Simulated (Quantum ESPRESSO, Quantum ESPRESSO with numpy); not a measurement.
# CdS (Greenockite) under biaxial strain, [001] free, part 2 of 2

How do the gap, the valleys and the masses of CdS (Greenockite) change in a film strained to its substrate, grown along [001]? The cell was relaxed beforehand at this level; its volume lies 1.4 % under that of the starting entry.

Quantum ESPRESSO 7.5; DFT PBEsol, scalar-relativistic, plane waves, GBRV ultrasoft pseudopotentials.

So far, gap (eV): step 4 (band edges, strain +0 %) 1.06; step 8 (strain 0.005) 1.06; step 10 (strain -0.01) 1.04; step 12 (strain 0.01) 1.06; step 14 (strain -0.015) 1.02.

The database entry behind the starting cell differs from later determinations by our own check (about 0.35 % long), so it need not match the best structure at ambient conditions.

**15. Cell, strain +1.5 %**

The cell differs from the one that the last finished run ended in (a 4.066 → 4.190 Å, b 4.066 → 4.190 Å, c 6.808 → 6.615 Å).

relax.in

```
&control
   calculation = 'relax'
   prefix = 'x'
   outdir = './tmp'
   pseudo_dir = './pseudo'
   tprnfor = .true.
   tstress = .true.
   forc_conv_thr = 1.5d-04
   etot_conv_thr = 1.0d-06
   nstep = 40
/
&system
   ibrav = 0
   nat = 4
   ntyp = 2
   ecutwfc = 40.0
   ecutrho = 240.0
   occupations = 'smearing'
   smearing = 'gaussian'
   degauss = 0.001
/
&electrons
   conv_thr = 1.0d-10
   mixing_beta = 0.7
   electron_maxstep = 100
/
&ions
/
ATOMIC_SPECIES
 Cd    112.4140  Cd.upf
 S      32.0600  S.upf
CELL_PARAMETERS angstrom
     4.190014077    0.000000000    0.000000000
    -2.095007039    3.628658633    0.000000000
     0.000000000    0.000000000    6.615105130
ATOMIC_POSITIONS crystal
 Cd     0.333333333   0.666666667  -0.000788717
 Cd     0.666666667   0.333333333   0.499211283
 S      0.333333333   0.666666667   0.375788717
 S      0.666666667   0.333333333   0.875788717
K_POINTS automatic
 6 6 4 0 0 0
```

Launch:

```bash
$ OMP_NUM_THREADS=1 mpirun -n 4 pw.x -nk 4 -in relax.in > relax.out
```

Wall time 51 s (4 MPI ranks of Arm Neoverse V1, shared host); peak memory 0.13 GiB; 3.4 min of CPU time.

With a free strain of -1.47 %, built into this cell, the stress on the free axis is gone.

**16. Band edges, strain +1.5 %**

bands.in

```
&control
  verbosity = 'high'
   calculation = 'bands'
   prefix = 'x'
   outdir = './tmp'
   pseudo_dir = './pseudo'
/
&system
  nbnd = 28
   ibrav = 0
   nat = 4
   ntyp = 2
   ecutwfc = 40.0
   ecutrho = 240.0
   occupations = 'smearing'
   smearing = 'gaussian'
   degauss = 0.001
/
&electrons
  diago_full_acc = .true.
  diago_thr_init = 1.0d-9
   conv_thr = 1.0d-10
   mixing_beta = 0.7
   electron_maxstep = 100
/
ATOMIC_SPECIES
 Cd    112.4140  Cd.upf
 S      32.0600  S.upf
CELL_PARAMETERS angstrom
     4.190014077    0.000000000    0.000000000
    -2.095007039    3.628658633    0.000000000
     0.000000000    0.000000000    6.615105130
ATOMIC_POSITIONS crystal
 Cd     0.333333333   0.666666667  -0.004305859
 Cd     0.666666667   0.333333333   0.495694141
 S      0.333333333   0.666666667   0.379305859
 S      0.666666667   0.333333333   0.879305859
K_POINTS crystal
 106
   0.000000000  0.000000000  0.000000000 1
   0.005334892 -0.002667446  0.000000000 1
   0.000000000  0.004620152  0.000000000 1
   0.000000000  0.000000000  0.008422613 1
   0.003772338  0.001380772  0.000000000 1
   0.003772338 -0.005153110  0.000000000 1
   0.003772338 -0.001886169  0.005955687 1
   0.003772338 -0.001886169 -0.005955687 1
      [... 98 more points cut here ...]
```

Launch:

```bash
$ OMP_NUM_THREADS=1 mpirun -n 4 pw.x -nk 4 -in bands.in > bands.out
```

Run time: 34 s. Hardware: 4 MPI ranks; peak memory 0.13 GiB.

Principal masses from central differences at 0.008 and 0.03 1/Å; none where several bands meet, where no mass tensor could be fitted or where the gap at the point is too small for a parabola; 0.04 and 0.08 1/Å away from Γ, extrapolated to zero step, since the plane-wave count jumps with k; none for the valence maximum, since another band lies close below it and the curvature changes within a few kT or between the two step lengths. Band extrema:

```csv
band,point,k1,k2,k3,valleys in the zone,degeneracy,E - E_VBM (eV),direct gap there (eV),m1 (m_e),m2 (m_e),m3 (m_e),DOS mass of one valley (m_e),conductivity mass (m_e),non-parabolicity (1/eV)
conduction,Γ,0,0,0,1,1,1.033,1.033,0.111,0.115,0.115,0.114,0.114,0.9
valence,Γ,0,0,0,1,1,0,1.033,-,-,-,-,-,-
```

The gap is 1.033 eV, -24 meV against the first member of the series.

**17. Cell, strain -2 %**

The cell differs from the one that the last finished run ended in (a 4.190 → 4.046 Å, b 4.190 → 4.046 Å, c 6.615 → 6.840 Å).

Changes to relax.in since step 15:

```diff
@@ -32,5 +32,5 @@
 CELL_PARAMETERS angstrom
-     4.190014077    0.000000000    0.000000000
-    -2.095007039    3.628658633    0.000000000
-     0.000000000    0.000000000    6.615105130
+     4.045530833    0.000000000    0.000000000
+    -2.022765417    3.503532473    0.000000000
+     0.000000000    0.000000000    6.840099772
 ATOMIC_POSITIONS crystal
```

Launch:

```bash
$ OMP_NUM_THREADS=1 mpirun -n 4 pw.x -nk 4 -in relax.in > relax.out
```

Wall time 53 s (4 MPI ranks); peak memory 0.13 GiB.

With a free strain of +1.88 %, built into this cell, the stress on the free axis is gone.

**18. Band edges, strain -2 %**

bands.in

```
&control
  verbosity = 'high'
   calculation = 'bands'
   prefix = 'x'
   outdir = './tmp'
   pseudo_dir = './pseudo'
/
&system
  nbnd = 28
   ibrav = 0
   nat = 4
   ntyp = 2
   ecutwfc = 40.0
   ecutrho = 240.0
   occupations = 'smearing'
   smearing = 'gaussian'
   degauss = 0.001
/
&electrons
  diago_full_acc = .true.
  diago_thr_init = 1.0d-9
   conv_thr = 1.0d-10
   mixing_beta = 0.7
   electron_maxstep = 100
/
ATOMIC_SPECIES
 Cd    112.4140  Cd.upf
 S      32.0600  S.upf
CELL_PARAMETERS angstrom
     4.045530833    0.000000000    0.000000000
    -2.022765417    3.503532473    0.000000000
     0.000000000    0.000000000    6.840099772
ATOMIC_POSITIONS crystal
 Cd     0.333333333   0.666666667   0.003785302
 Cd     0.666666667   0.333333333   0.503785302
 S      0.333333333   0.666666667   0.371214698
 S      0.666666667   0.333333333   0.871214698
K_POINTS crystal
 106
   0.000000000  0.000000000  0.000000000 1
   0.005150930 -0.002575465  0.000000000 1
   0.000000000  0.004460836  0.000000000 1
   0.000000000  0.000000000  0.008709086 1
   0.003642257  0.001333159  0.000000000 1
   0.003642257 -0.004975416  0.000000000 1
   0.003642257 -0.001821129  0.006158253 1
   0.003642257 -0.001821129 -0.006158253 1
      [... 98 more points cut here ...]
```

Launch:

```bash
$ OMP_NUM_THREADS=1 mpirun -n 4 pw.x -nk 4 -in bands.in > bands.out
```

Run time: 31 s. Hardware: 4 MPI ranks; peak memory 0.13 GiB.

Principal masses from central differences at 0.008 and 0.03 1/Å; none where several bands meet, where no mass tensor could be fitted or where the gap at the point is too small for a parabola; 0.04 and 0.08 1/Å away from Γ, extrapolated to zero step, since the plane-wave count jumps with k. Band extrema:

```csv
band,point,k1,k2,k3,valleys in the zone,degeneracy,E - E_VBM (eV),direct gap there (eV),m1 (m_e),m2 (m_e),m3 (m_e),DOS mass of one valley (m_e),conductivity mass (m_e),non-parabolicity (1/eV)
conduction,Γ,0,0,0,1,1,1.008,1.008,0.107,0.121,0.121,0.116,0.116,0.89
valence,Γ,0,0,0,1,2,0,1.008,-,-,-,-,-,-
```

The gap is 1.008 eV, -48 meV against the first member of the series.

**19. Cell, strain +2 %**

The cell differs from the one that the last finished run ended in (a 4.046 → 4.211 Å, b 4.046 → 4.211 Å, c 6.840 → 6.582 Å).

Changes to relax.in since step 17:

```diff
@@ -32,5 +32,5 @@
 CELL_PARAMETERS angstrom
-     4.045530833    0.000000000    0.000000000
-    -2.022765417    3.503532473    0.000000000
-     0.000000000    0.000000000    6.840099772
+     4.210654541    0.000000000    0.000000000
+    -2.105327270    3.646533799    0.000000000
+     0.000000000    0.000000000    6.582458078
 ATOMIC_POSITIONS crystal
```

Launch:

```bash
$ OMP_NUM_THREADS=1 mpirun -n 4 pw.x -nk 4 -in relax.in > relax.out
```

Run time: 69 s. Hardware: 4 MPI ranks; peak memory 0.13 GiB.

With a free strain of -1.96 %, built into this cell, the stress on the free axis is gone.

**20. Band edges, strain +2 %**

bands.in

```
&control
  verbosity = 'high'
   calculation = 'bands'
   prefix = 'x'
   outdir = './tmp'
   pseudo_dir = './pseudo'
/
&system
  nbnd = 28
   ibrav = 0
   nat = 4
   ntyp = 2
   ecutwfc = 40.0
   ecutrho = 240.0
   occupations = 'smearing'
   smearing = 'gaussian'
   degauss = 0.001
/
&electrons
  diago_full_acc = .true.
  diago_thr_init = 1.0d-9
   conv_thr = 1.0d-10
   mixing_beta = 0.7
   electron_maxstep = 100
/
ATOMIC_SPECIES
 Cd    112.4140  Cd.upf
 S      32.0600  S.upf
CELL_PARAMETERS angstrom
     4.210654541    0.000000000    0.000000000
    -2.105327270    3.646533799    0.000000000
     0.000000000    0.000000000    6.582458078
ATOMIC_POSITIONS crystal
 Cd     0.333333333   0.666666667  -0.005472366
 Cd     0.666666667   0.333333333   0.494527634
 S      0.333333333   0.666666667   0.380472366
 S      0.666666667   0.333333333   0.880472366
K_POINTS crystal
 106
   0.000000000  0.000000000  0.000000000 1
   0.005361172 -0.002680586  0.000000000 1
   0.000000000  0.004642911  0.000000000 1
   0.000000000  0.000000000  0.008381046 1
   0.003790921  0.001387573  0.000000000 1
   0.003790921 -0.005178494  0.000000000 1
   0.003790921 -0.001895460  0.005926294 1
   0.003790921 -0.001895460 -0.005926294 1
      [... 98 more points cut here ...]
```

Launch:

```bash
$ OMP_NUM_THREADS=1 mpirun -n 4 pw.x -nk 4 -in bands.in > bands.out
```

The job ended after 45 s (4 MPI ranks; peak memory 0.13 GiB; 3 min of CPU time).

Principal masses from central differences at 0.008 and 0.03 1/Å; none where several bands meet, where no mass tensor could be fitted or where the gap at the point is too small for a parabola; 0.04 and 0.08 1/Å away from Γ, extrapolated to zero step, since the plane-wave count jumps with k; none for the valence maximum, since another band lies close below it and the curvature changes within a few kT or between the two step lengths. Band extrema:

```csv
band,point,k1,k2,k3,valleys in the zone,degeneracy,E - E_VBM (eV),direct gap there (eV),m1 (m_e),m2 (m_e),m3 (m_e),DOS mass of one valley (m_e),conductivity mass (m_e),non-parabolicity (1/eV)
conduction,Γ,0,0,0,1,1,1.01,1.01,0.111,0.114,0.114,0.113,0.113,0.9
valence,Γ,0,0,0,1,1,0,1.01,-,-,-,-,-,-
```

The gap is 1.010 eV, -46 meV against the first member of the series.

**21. The series**

This step: DFT PBEsol, scalar-relativistic, plane waves, GBRV ultrasoft pseudopotentials (Quantum ESPRESSO with numpy post-processing).

In-plane strain imposed, axis 001 free. Series, by row:

```csv
imposed strain,strain of the first free axis,strain of the second free axis,pressure (GPa),volume (Å³/atom),gap (eV),VBM,CBM,electron conductivity mass (m_e),hole conductivity mass (m_e),next valence level below the top (eV)
-0.02,0.01877,-,1.28,24.24,1.008,Γ,Γ,0.116,1.1,-
-0.015,0.01405,-,0.95,24.37,1.025,Γ,Γ,0.116,1.11,-
-0.01,0.00928,-,0.63,24.5,1.039,Γ,Γ,0.116,1.14,0.1174
-0.005,0.00448,-,0.3,24.63,1.049,Γ,Γ,0.116,1.18,0.0813
0,-1.70e-4,-,-0.02,24.77,1.057,Γ,Γ,0.116,1.22,-
0.005,-0.00506,-,-0.33,24.89,1.063,Γ,Γ,0.115,1.25,0.0181
0.01,-0.00988,-,-0.65,25.02,1.057,Γ,Γ,0.115,-,0.0095
0.015,-0.01474,-,-0.95,25.14,1.033,Γ,Γ,0.114,-,0.0343
0.02,-0.0196,-,-1.25,25.27,1.01,Γ,Γ,0.113,-,0.0565
```

**22. What came out**

```json
{
 "strain -2 %": "gap 1.008 eV, electron conductivity mass 0.116 mₑ",
 "strain -1.5 %": "gap 1.025 eV, electron conductivity mass 0.116 mₑ",
 "strain -1 %": "gap 1.039 eV, electron conductivity mass 0.116 mₑ",
 "strain -0.5 %": "gap 1.049 eV, electron conductivity mass 0.116 mₑ",
 "strain +0 %": "gap 1.057 eV, electron conductivity mass 0.116 mₑ",
 "strain +0.5 %": "gap 1.063 eV, electron conductivity mass 0.115 mₑ",
 "strain +1 %": "gap 1.057 eV, electron conductivity mass 0.115 mₑ",
 "strain +1.5 %": "gap 1.033 eV, electron conductivity mass 0.114 mₑ",
 "strain +2 %": "gap 1.010 eV, electron conductivity mass 0.113 mₑ"
}
```

In words: Under compression the gap changes by -24 meV for each per cent of compression (line through 5 points, worst residual 3 meV). Under tension the gap does not follow a straight line: it runs through 1.057, 1.063, 1.057, 1.033 and 1.010 eV. At small strain the free axis responds with -0.96 times the imposed strain, which is −2C13/C33 for this axis. The structure type is kept, and no dislocations or phase changes relieve the strain. Valleys keep the names that they have in the unstrained crystal. Masses in the series are curvatures where the edge is a single band and thermal averages where it is degenerate or crowded, so they are not all alike in kind. Semilocal functionals usually give gaps that are too small, and light masses that are too light along with them. Spin–orbit coupling is left out, which can shift and split bands of the heavier elements.

[Launcher and loader lines and one remark on files are left out of these logs.]

[Logs are printed without paths, hosts, clocks, repeated set-up lines and the standing remarks that a program may print on its own settings, such as how far it seeks lower states.]

[Hosts, paths, dates, database ids (printed as entryN), source tags and the programs' standing remarks are cut or masked in the printed files.]
